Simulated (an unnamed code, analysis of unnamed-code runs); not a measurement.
# C_i (4-fold void) (0) in a 60-atom cell of MgB2C2 (Pnnm), part 2 of 2

One charge state (0) of a self-interstitial in MgB2C2 (Pnnm), run in a cell of 60 host atoms with 1 C put in.

unnamed code; plane-wave PAW DFT, PBEsol; relaxation and single points of a defect supercell.

So far. Step 2 (Geometry, PBEsol): Among the atoms that came to bonding distance: B11–C61 1.64 Å (from 2.38); C16–C61 1.46 Å (from 2.07); B31–C61 1.64 Å (from 2.07).

## (3) Single point on the relaxed structure

Level of this step: plane-wave PAW DFT, PBEsol; single point of a neutral defect supercell on the structure relaxed with PBEsol; PAW set soft_1 (unnamed code).

This run also reports how far each state near the gap is spread, and the spin density at the nuclei.

q0_M2.point/input.yaml reads:

```yaml
crystal:
  checkpoint: "../q0_M2.relax_smeared.run"
  host: checkpoint
basis:
  ecutwfc: 420
  xc_grid: 2
hamiltonian:
  xc: pbesol
  pseudopotentials: { kind: paw, paw: { folder: soft_1 }, xc_functional: pbe }
kpoints:
  mp_grid: { grid: [1, 1, 1] }
magnetization:
  spin_polarized: true
  initial_magnetization: 2
  spin_locking: { lock_magnetization: hard }
scf:
  occupations: { method: fermi_dirac, width: 0.01 }
  max_iter: 100
output:
  forces: true
  eigenvalues: true
  charged_corrections:
    epsilon: [10.49, 6.47, 9.36]
    static_epsilon: [15.97, 10.3, 13.23]
    defect_position: [0.25, 0.75, 0.196341]
  eigenstates: { localisation: true }
  populations: true
  efg: {}
  band_densities: [{ bands: [v1, v1] }, { bands: [c1, c1] }]
  write_density: true
  write_potential: true
  volumetric_format: npy
checkpoint:
  read: "../q0_M2.relax_smeared.run"
  write: "../q0_M2.point.run"
  compress: false
  write_wavefunctions: false
  write_every: 100000
```

Run with:

```
$ dft run input.yaml --threads 4 --pin off --max-ram 7536MiB --backend cpu --events-out ev --progress --plain --runs-dir out
```

Numbers of over 12 decimals in the logs are rounded to 6 here.

What it wrote:

```text
[...]
Warning: at least one further symmetry operation maps every atom of the structure, as the run holds it, onto an atom to within 2.15e-5 (fractional), and is not used: no operation is sought that the atoms, as the run holds them, miss by more than 2.00e-5, [...]
crystal.checkpoint: the structure is that of <dir>, a `relax` run, at its step 13: its result, under pbesol at a charge of 0 e; 61 atoms read, 0 with a starting moment; crystal.structure_sha256 for this input is
[...]
Crystal: 61 atoms, lattice volume = 549.435 Å³
Basis set: ecut = 420 eV, 10723 PW (Γ), exchange–correlation on 120×120×120 points (8 copies of the dense FFT grid, shifted against one another)
Bands: 208, of which v1, the nominal top of the filled ones, is band 146 counted from 1 (145 counted from 0)
Symmetry: 1 space group operations
[...]
k-points: 1
[...]
Starting moments: Σ|m| = 2 μB on 61 of 61 sites; this step starts from the density that it was given
[...]
SCF iter   1: F=—  HF=-32780.575151 eV  |F-HF|=—  |Δ(HF+E_count)|=         —  Δρ=5.40e-7 (↑5.40e-7 ↓5.14e-7)  dr2=6.98e-9  dr2_m=8.43e-11  M=2.000 μB ∫|m|=2.141 μB  β_m=0.30  ethr=7.53e-12  ⟨swp⟩=4.0  Hψ=996  notcnv=0
[...]
SCF iter   2: F=-32780.575151 eV  HF=-32780.575151 eV  |F-HF|=2.18e-10  |Δ(HF+E_count)|=  1.82e-10  Δρ=3.82e-7 (↑3.82e-7 ↓3.68e-7)  dr2=3.18e-9  dr2_m=4.55e-11  M=2.000 μB ∫|m|=2.141 μB  ethr=2.39e-12  ⟨swp⟩=6.0  Hψ=1711  notcnv=0
SCF 1 converged in 2 iterations: F = -32780.575151 eV  dr2 = 3.18e-9
[...]
SCF converged after 2 iterations
Magnetization: 2.0000 μB (147.0000 up, 145.0000 down)
Absolute magnetization: 2.1393 μB (∫|ρ↑−ρ↓|, with the PAW one-centre terms)
[...]
Per-site moments (μB) at R_I (Å): [(0.00713297, 0.870939), (0.000721299, 0.930776), (0.0083161, 0.886056), [... 58 left out ...]
Free energy (F): -32780.575151 eV
[...]
Internal energy: -32780.575151 eV  (E = F + TS)
E sigma→0 (E₀):  -32780.575151 eV
Entropy (-TS):   -0.000000 eV (-0.000 meV/atom)
Fermi energy:    8.453565 (↑ 9.048201, ↓ 8.405888) eV
[...]
--- Forces (eV/Å), atoms counted from 1 ---
  atom   1  Mg    -0.00275089    -0.00013851    -0.00010855
  atom   2  Mg     0.00069100     0.00036695     0.00034678
  [... 6 atoms left out ...]
  atom   9  B      0.00210054    -0.00038958     0.00002493
  [... 1 atom left out ...]
  atom  11  B      0.00127297     0.00046060    -0.00015660
  [... 2 atoms left out ...]
  atom  14  C     -0.00079635     0.00028429     0.00014112
  [... 8 atoms left out ...]
  atom  23  Mg    -0.00092102     0.00108534     0.00014062
  atom  24  Mg    -0.00055841     0.00046071     0.00175035
  [... 4 atoms left out ...]
  atom  29  B      0.00198498    -0.00030646    -0.00011217
  [... 1 atom left out ...]
  atom  31  B      0.00054058    -0.00036956    -0.00006002
  [... 5 atoms left out ...]
  atom  37  C     -0.00027569     0.00098030    -0.00151763
  [... 1 atom left out ...]
  atom  39  C     -0.00059189     0.00075946     0.00041082
  [... 21 atoms left out ...]
  atom  61  C      0.00051366    -0.00107480    -0.00053644
  max |Σ_I F_I| component: 9.45e-6 eV/Å
--- PAW observables at the nuclei: V_zz in 10²¹ V/m², potentials from the cell's mean, atoms counted from 1 ---
  [... 16 lines on atoms farther from the defect left out ...]
  atom   9  B  V_zz =    +3.084251   η = 0.2166   by run symmetry: allowed
            electrostatic potential = -325.034224 V   contact ρ = 482.387193 e/Å³   contact ρ_s (e/Å³): all electrons -0.005015, valence -0.004352
  [... 2 lines on atoms farther from the defect left out ...]
  atom  11  B  V_zz =    +1.448316   η = 0.9783   by run symmetry: allowed
[...]
atom  14  C  V_zz =    +3.115102   η = 0.1574   by run symmetry: allowed
[...]
atom  23  Mg V_zz =    -1.078501   η = 0.8610   by run symmetry: allowed
[...]
atom  24  Mg V_zz =    +0.463914   η = 0.8388   by run symmetry: allowed
[...]
atom  29  B  V_zz =    +3.084196   η = 0.2166   by run symmetry: allowed
[...]
atom  31  B  V_zz =    +1.449398   η = 0.9773   by run symmetry: allowed
[...]
atom  37  C  V_zz =    +2.913473   η = 0.2156   by run symmetry: allowed
[...]
atom  39  C  V_zz =    +2.486534   η = 0.3056   by run symmetry: allowed
[...]
atom  61  C  V_zz =    +1.159031   η = 0.7964   by run symmetry: allowed
[...]
--- Band table (eV) ---
[...]
--- Löwdin populations: 61 sites ---
  site symbol       q [e]    m [muB]
     0     Mg      8.3434    -0.0042
     1     Mg      8.3108    -0.0011
  [... 6 atoms left out ...]
     8      B      3.1467    -0.0010
  [... 1 atom left out ...]
    10      B      3.1341     0.0603
  [... 2 atoms left out ...]
    13      C      4.5913     0.0118
  [... 8 atoms left out ...]
    22     Mg      8.3330     0.0030
    23     Mg      8.3174    -0.0011
  [... 4 atoms left out ...]
    28      B      3.1468    -0.0010
  [... 1 atom left out ...]
    30      B      3.1340     0.0603
  [... 5 atoms left out ...]
    36      C      4.6005     0.1091
  [... 1 atom left out ...]
    38      C      4.6279     0.0266
  [... 21 atoms left out ...]
    60      C      4.4826     0.3620
  spilling = 0.005143 (of n_electrons = 292.000000)
--- Band densities, each state counted as filled ---
  window                                       electrons  max residual (eV)  cut levels
  bands: [v1, v1]                    1.000000 + 1.000000             1.0e-5           0
  bands: [c1, c1]                    1.000000 + 1.000000             1.2e-5           0
```

Run time: 9.8 s. Hardware: 4 threads of Arm Neoverse V1, shared host; peak memory 0.89 GiB; 37 s of CPU time.

From eigenstates.tsv, first k-point; energies on the run's zero. The participation number counts the atoms that a state is spread over, of 61; bands count from 0.

```csv
spin,band,energy (eV),occupation,participation,largest share on,share
down,139,7.129,1.00,20.1,C55,0.08
down,140,7.130,1.00,24.1,C60,0.10
down,141,7.191,1.00,32.8,C57,0.08
down,142,7.624,1.00,26.2,C35,0.06
down,143,7.813,1.00,25.4,C20,0.05
down,144,8.248,1.00,44.7,C59,0.03
down,145,8.564,0.00,17.8,C16,0.16
down,146,8.705,0.00,16.8,C61,0.15
down,147,9.788,0.00,31.3,B50,0.07
down,148,10.014,0.00,26.0,B10,0.07
down,149,10.393,0.00,33.3,B7,0.08
up,141,7.108,1.00,32.6,C57,0.09
up,142,7.573,1.00,25.6,C35,0.06
up,143,7.793,1.00,24.7,C20,0.05
up,144,8.189,1.00,43.4,C59,0.04
up,145,8.224,1.00,19.0,C16,0.15
up,146,8.344,1.00,17.8,C61,0.14
up,147,9.753,0.00,31.5,B52,0.07
up,148,9.955,0.00,26.7,B10,0.07
up,149,10.316,0.00,37.1,B7,0.07
up,150,10.793,0.00,33.4,B52,0.08
up,151,10.891,0.00,37.3,B5,0.10
```

Under PBEsol at the zone centre alone, the highest filled state is spin up, spread over 18 of 61 atoms, and the lowest empty one, 0.22 eV above it, is spin down, spread over 18 of 61 atoms.

Löwdin populations of the atoms near the centre, and their excess over far atoms of the same element, which can also hold differences between inequivalent host sites (the log counts sites from 0):

```csv
atom,distance from the centre (Å),electrons,excess
C61,1.31,4.483,-0.124
B31,2.04,3.134,-0.035
C14,2.11,4.591,-0.016
B29,2.13,3.147,-0.022
B11,2.34,3.134,-0.035
B9,2.42,3.147,-0.022
Mg24,2.55,8.317,0.001
C37,2.56,4.601,-0.006
```

The largest moments in the atoms' spheres: C16 0.17, C61 0.14, C37 0.04, C17 0.04, C13 0.04, B11 0.03 μB.

Isotropic hyperfine couplings from the contact spin densities (Fermi contact term with core polarisation, no dipolar part), the largest:

```csv
atom,isotope,distance from the centre (Å),contact spin density (e/Å³),A (MHz)
C16,13C,2.65,0.178,14.8
B6,11B,3.57,0.124,13.2
C61,13C,1.31,0.0605,5.0
Mg21,25Mg,4.37,0.175,-3.6
Mg41,25Mg,4.66,0.175,-3.6
B11,11B,2.34,-0.0269,-2.9
B31,11B,2.04,-0.0268,-2.9
B5,11B,2.67,-0.0263,-2.8
C13,13C,3.66,0.0333,2.8
Mg23,25Mg,2.58,0.132,-2.7
```

Spin density in the ab plane at fractional z = 0.196, through the centre, with atoms of Mg and B and C within 0.45 Å of it.

Ten even steps from '0' (0.00 e/Å³) to '9' (0.24 e/Å³), each cell a mean:
```
100000000000000000000000
221000000000000000000001
342000000000000000011000
264000000000000000023200
035200000000000000012441
016620000000000000000375
303530000000000000000169
500110000000000000000048
310000000000000000000013
110000000000000000000001
000000000000000000000000
000000000000000000000000
000000000000000000000000
000000000000000000000000
000000000000000000000000
000000000001000000000000
100000000000000000000001
110000000000000000000000
100000000000000000000001
200000000000000000000001
110000000000000000000000
000000000000000000000000
000000000000000000000000
000000000000000000000000
```
Columns run along a (8.5 Å), rows up along b (8.5 Å). Atoms in or near the plane, at fractional coordinates: Mg at (0.01, 0.47), Mg at (0.49, 0.01), B at (0.31, 0.42), B at (0.79, 0.92), B at (0.20, 0.08), B at (0.70, 0.57), C at (0.00, 0.22), C at (0.51, 0.72), C at (0.50, 0.28), C at (0.95, 0.74), C at (0.09, 0.79).

Electrostatic potential energy in the ab plane at fractional z = 0.196, through the centre, with atoms of Mg and B and C within 0.45 Å of it. With pseudopotentials it is smooth inside the atoms' cores, unlike the true potential.

Ten even steps from '_' (-45 eV) to '@' (13 eV), each cell a mean:
```
%%@@@@@@@@%%%%@@@@%%**::__..**%%%%**--==##%%@@@@
@@@@@@@@@@@@@@@@@@@@%%##++++##%%%%**::::==%%@@@@
%%##%%@@@@@@@@@@@@@@@@%%%%%%%%@@@@##==::--##%%@@
**::--##@@@@@@@@@@@@@@%%@@@@@@@@@@@@%%****##%%%%
++..__--%%@@@@@@@@@@%%**##%%@@@@@@@@@@@@%%++==**
++--..::##@@@@@@@@@@**::..++@@@@@@@@@@@@%%==__..
==##****%%@@@@@@@@@@##::__::##@@@@@@@@@@@@**..__
++%%%%%%@@@@@@@@@@@@@@**::--##%%%%@@@@@@@@%%**==
%%%%@@@@@@@@@@@@@@@@@@%%######++==**%%@@@@@@%%%%
%%%%@@@@@@@@@@@@@@@@@@@@@@@@%%==::::**@@@@@@%%%%
==##%%@@@@@@@@@@@@@@@@%%%%@@%%**--::==%%@@%%##==
__::##%%@@%%####%%@@%%%%%%%%@@%%**++**%%@@%%++__
____==%%%%##==--++%%@@%%%%%%@@@@%%%%%%@@@@%%**__
____--%%%%##==::::**%%@@@@@@@@@@@@@@@@@@@@@@%%==
**++**%%@@%%**--::++%%%%%%@@@@@@@@@@@@@@@@@@@@%%
%%%%%%%%@@@@%%##**##**==++%%@@@@@@@@@@@@@@@@@@%%
##%%@@@@@@@@@@@@%%%%**..__==%%@@@@@@@@@@@@@@%%**
::**@@@@@@@@@@@@@@@@%%--__::##@@@@@@@@@@@@@@**::
__--##@@@@@@@@@@@@@@@@##====##@@@@@@@@@@@@@@##..
..--##%%##%%@@@@@@@@@@@@%%%%%%@@@@@@@@@@@@@@%%++
######++--++%%@@@@%%%%%%%%@@@@@@@@@@@@@@@@@@@@%%
@@%%%%++::::++%%%%##++--++%%@@@@@@@@@@@@@@@@@@@@
@@@@%%**--::==%%%%##::____++%%@@@@@@@@@@@@@@@@%%
%%@@@@%%##++**%%%%%%--____..##%%%%%%##%%@@@@@@%%
```
Columns run along a (8.5 Å; values clipped at the 3rd and 97th percentile), rows up along b (8.5 Å). Atoms in or near the plane, at fractional coordinates: Mg at (0.01, 0.47), Mg at (0.49, 0.01), B at (0.31, 0.42), B at (0.79, 0.92), B at (0.20, 0.08), B at (0.70, 0.57), C at (0.00, 0.22), C at (0.51, 0.72), C at (0.50, 0.28), C at (0.95, 0.74), C at (0.09, 0.79).

Valence density in the ab plane at fractional z = 0.196, through the centre, with atoms of Mg and B and C within 0.45 Å of it. It is the smooth field of the valence electrons, not physical close to the nuclei.

Ten steps, logarithmic in the rise over the least value, from '_' (0 e/Å³) to '@' (17 e/Å³), each cell a mean:
```
..........::::::....::**%%**....::------::......
::::::..____............--::....::------::::....
------::..______............____..::::------::::
======--..______....::::::..______..::--====----
==++++==::..____..::--==--::..______..::--======
==++++==--..____..::==++====::..______..--==++++
========--..______..--==++==--::..______::--==++
==--::::::..______..::--======--::..____..::====
--::......__________..::--====----::..____..::--
::..........__________..::::--------::....__..::
--................____......::::------::......==
%%**::..::::::::..............::::----::....--##
@@%%==..::------::::......____....::::::....::##
%%%%==....::--------::::....______............==
::--::__....::----------::....__________........
::....______..::----======--..__________....::::
--::..________..::--==++++==::..________..::--==
==--::..________..::--==++++--..________..::==++
++==--::..________..::--====--::__________::--++
======--::....______..::::--::....________..::==
--====----::::..____......::......__________..::
::::----------::....--==--..........__________..
....::::------::....**%%##--......::....______..
........::----::::..++@@@@**....::----::....__..
```
Columns run along a (8.5 Å), rows up along b (8.5 Å). Atoms in or near the plane, at fractional coordinates: Mg at (0.01, 0.47), Mg at (0.49, 0.01), B at (0.31, 0.42), B at (0.79, 0.92), B at (0.20, 0.08), B at (0.70, 0.57), C at (0.00, 0.22), C at (0.51, 0.72), C at (0.50, 0.28), C at (0.95, 0.74), C at (0.09, 0.79).

From the caveats of place-levels on the PBEsol run of this state at the zone centre alone, each cut to its opening words:

- charge 0 (2 μB): its only k-point is the zone centre, where a defect's energies can be off by tenths of an eV or more
- charge 0 (2 μB): its displacements don't fall off away from the defect: farther atoms stand 0.05 Å off the host's places
- charge 0 (2 μB): flagged: stability check not made

## (4) Results

```
charge                                                                 : 0
total moment                                                           : 2.00 μB, locked in the input
energy over the lowest state of this charge, uncorrected               : 0.15 eV
energy gained in the first finished relaxation of this state as set up : 4.22 eV, from the start as set up
largest displacement from the places given at the start                : 1.31 Å
neighbours of C61                                                      : C 1.46, B 1.64, B 1.64, Mg 2.15, Mg 2.15, B 2.28 Å
highest filled state at the first k-point                              : spin up, spread over 18 of 61 atoms
lowest empty state at the first k-point                                : 0.22 eV above it, spin down, spread over 18 of 61 atoms
largest contact hyperfine coupling                                     : 14.8 MHz (13C, C16)
```

At charge 0 the cell relaxes by 4.22 eV from its start (a figure that depends in part on that start) in its first finished relaxation; after the last one (PBEsol) atoms stand up to 1.31 Å from the places given at the start; at the first k-point the highest filled state is spread over 18 of 61 atoms and the lowest empty one lies 0.22 eV above it. place-levels (PBEsol) holds charge 0 at 0 μB (lowest) and 2 μB (0.15 eV over the lowest), and puts (0/−1) at 0.39 eV above the valence top, with a gap of 1.25 eV. Another run of this charge, with another spin or start, lies 0.15 eV lower under PBEsol at the zone centre alone, a margin that sampling or further relaxation can turn. The energy fell by 4.219 eV from the randomly displaced start; against the sites as typed, C61 ends farthest off, by 1.31 Å, once the mean shift is taken out. C61 ends 1.31 Å from where it was put, so the defect's name tells the start alone. Limits: sampling at the zone centre alone can move energies of charged and open-shell states by tenths of an eV or more in cells of this size; the images are only 8.3 Å apart; PBEsol makes the gap too small and tends to spread out bound carriers.

[Logs are printed without paths, hosts, clocks, repeated set-up lines and the standing remarks that a program may print on its own settings, such as how far it seeks lower states.]

[Hosts, paths, dates, database ids (printed as entryN), source tags and the programs' standing remarks are cut or masked in the printed files.]

[A defect's name tells the site on which it was built; relaxed atoms can leave that site.]

[For some hosts the program warned that the k-mesh of the response run may be too coarse for force constants and the static dielectric constant; such warnings are not shown here.]
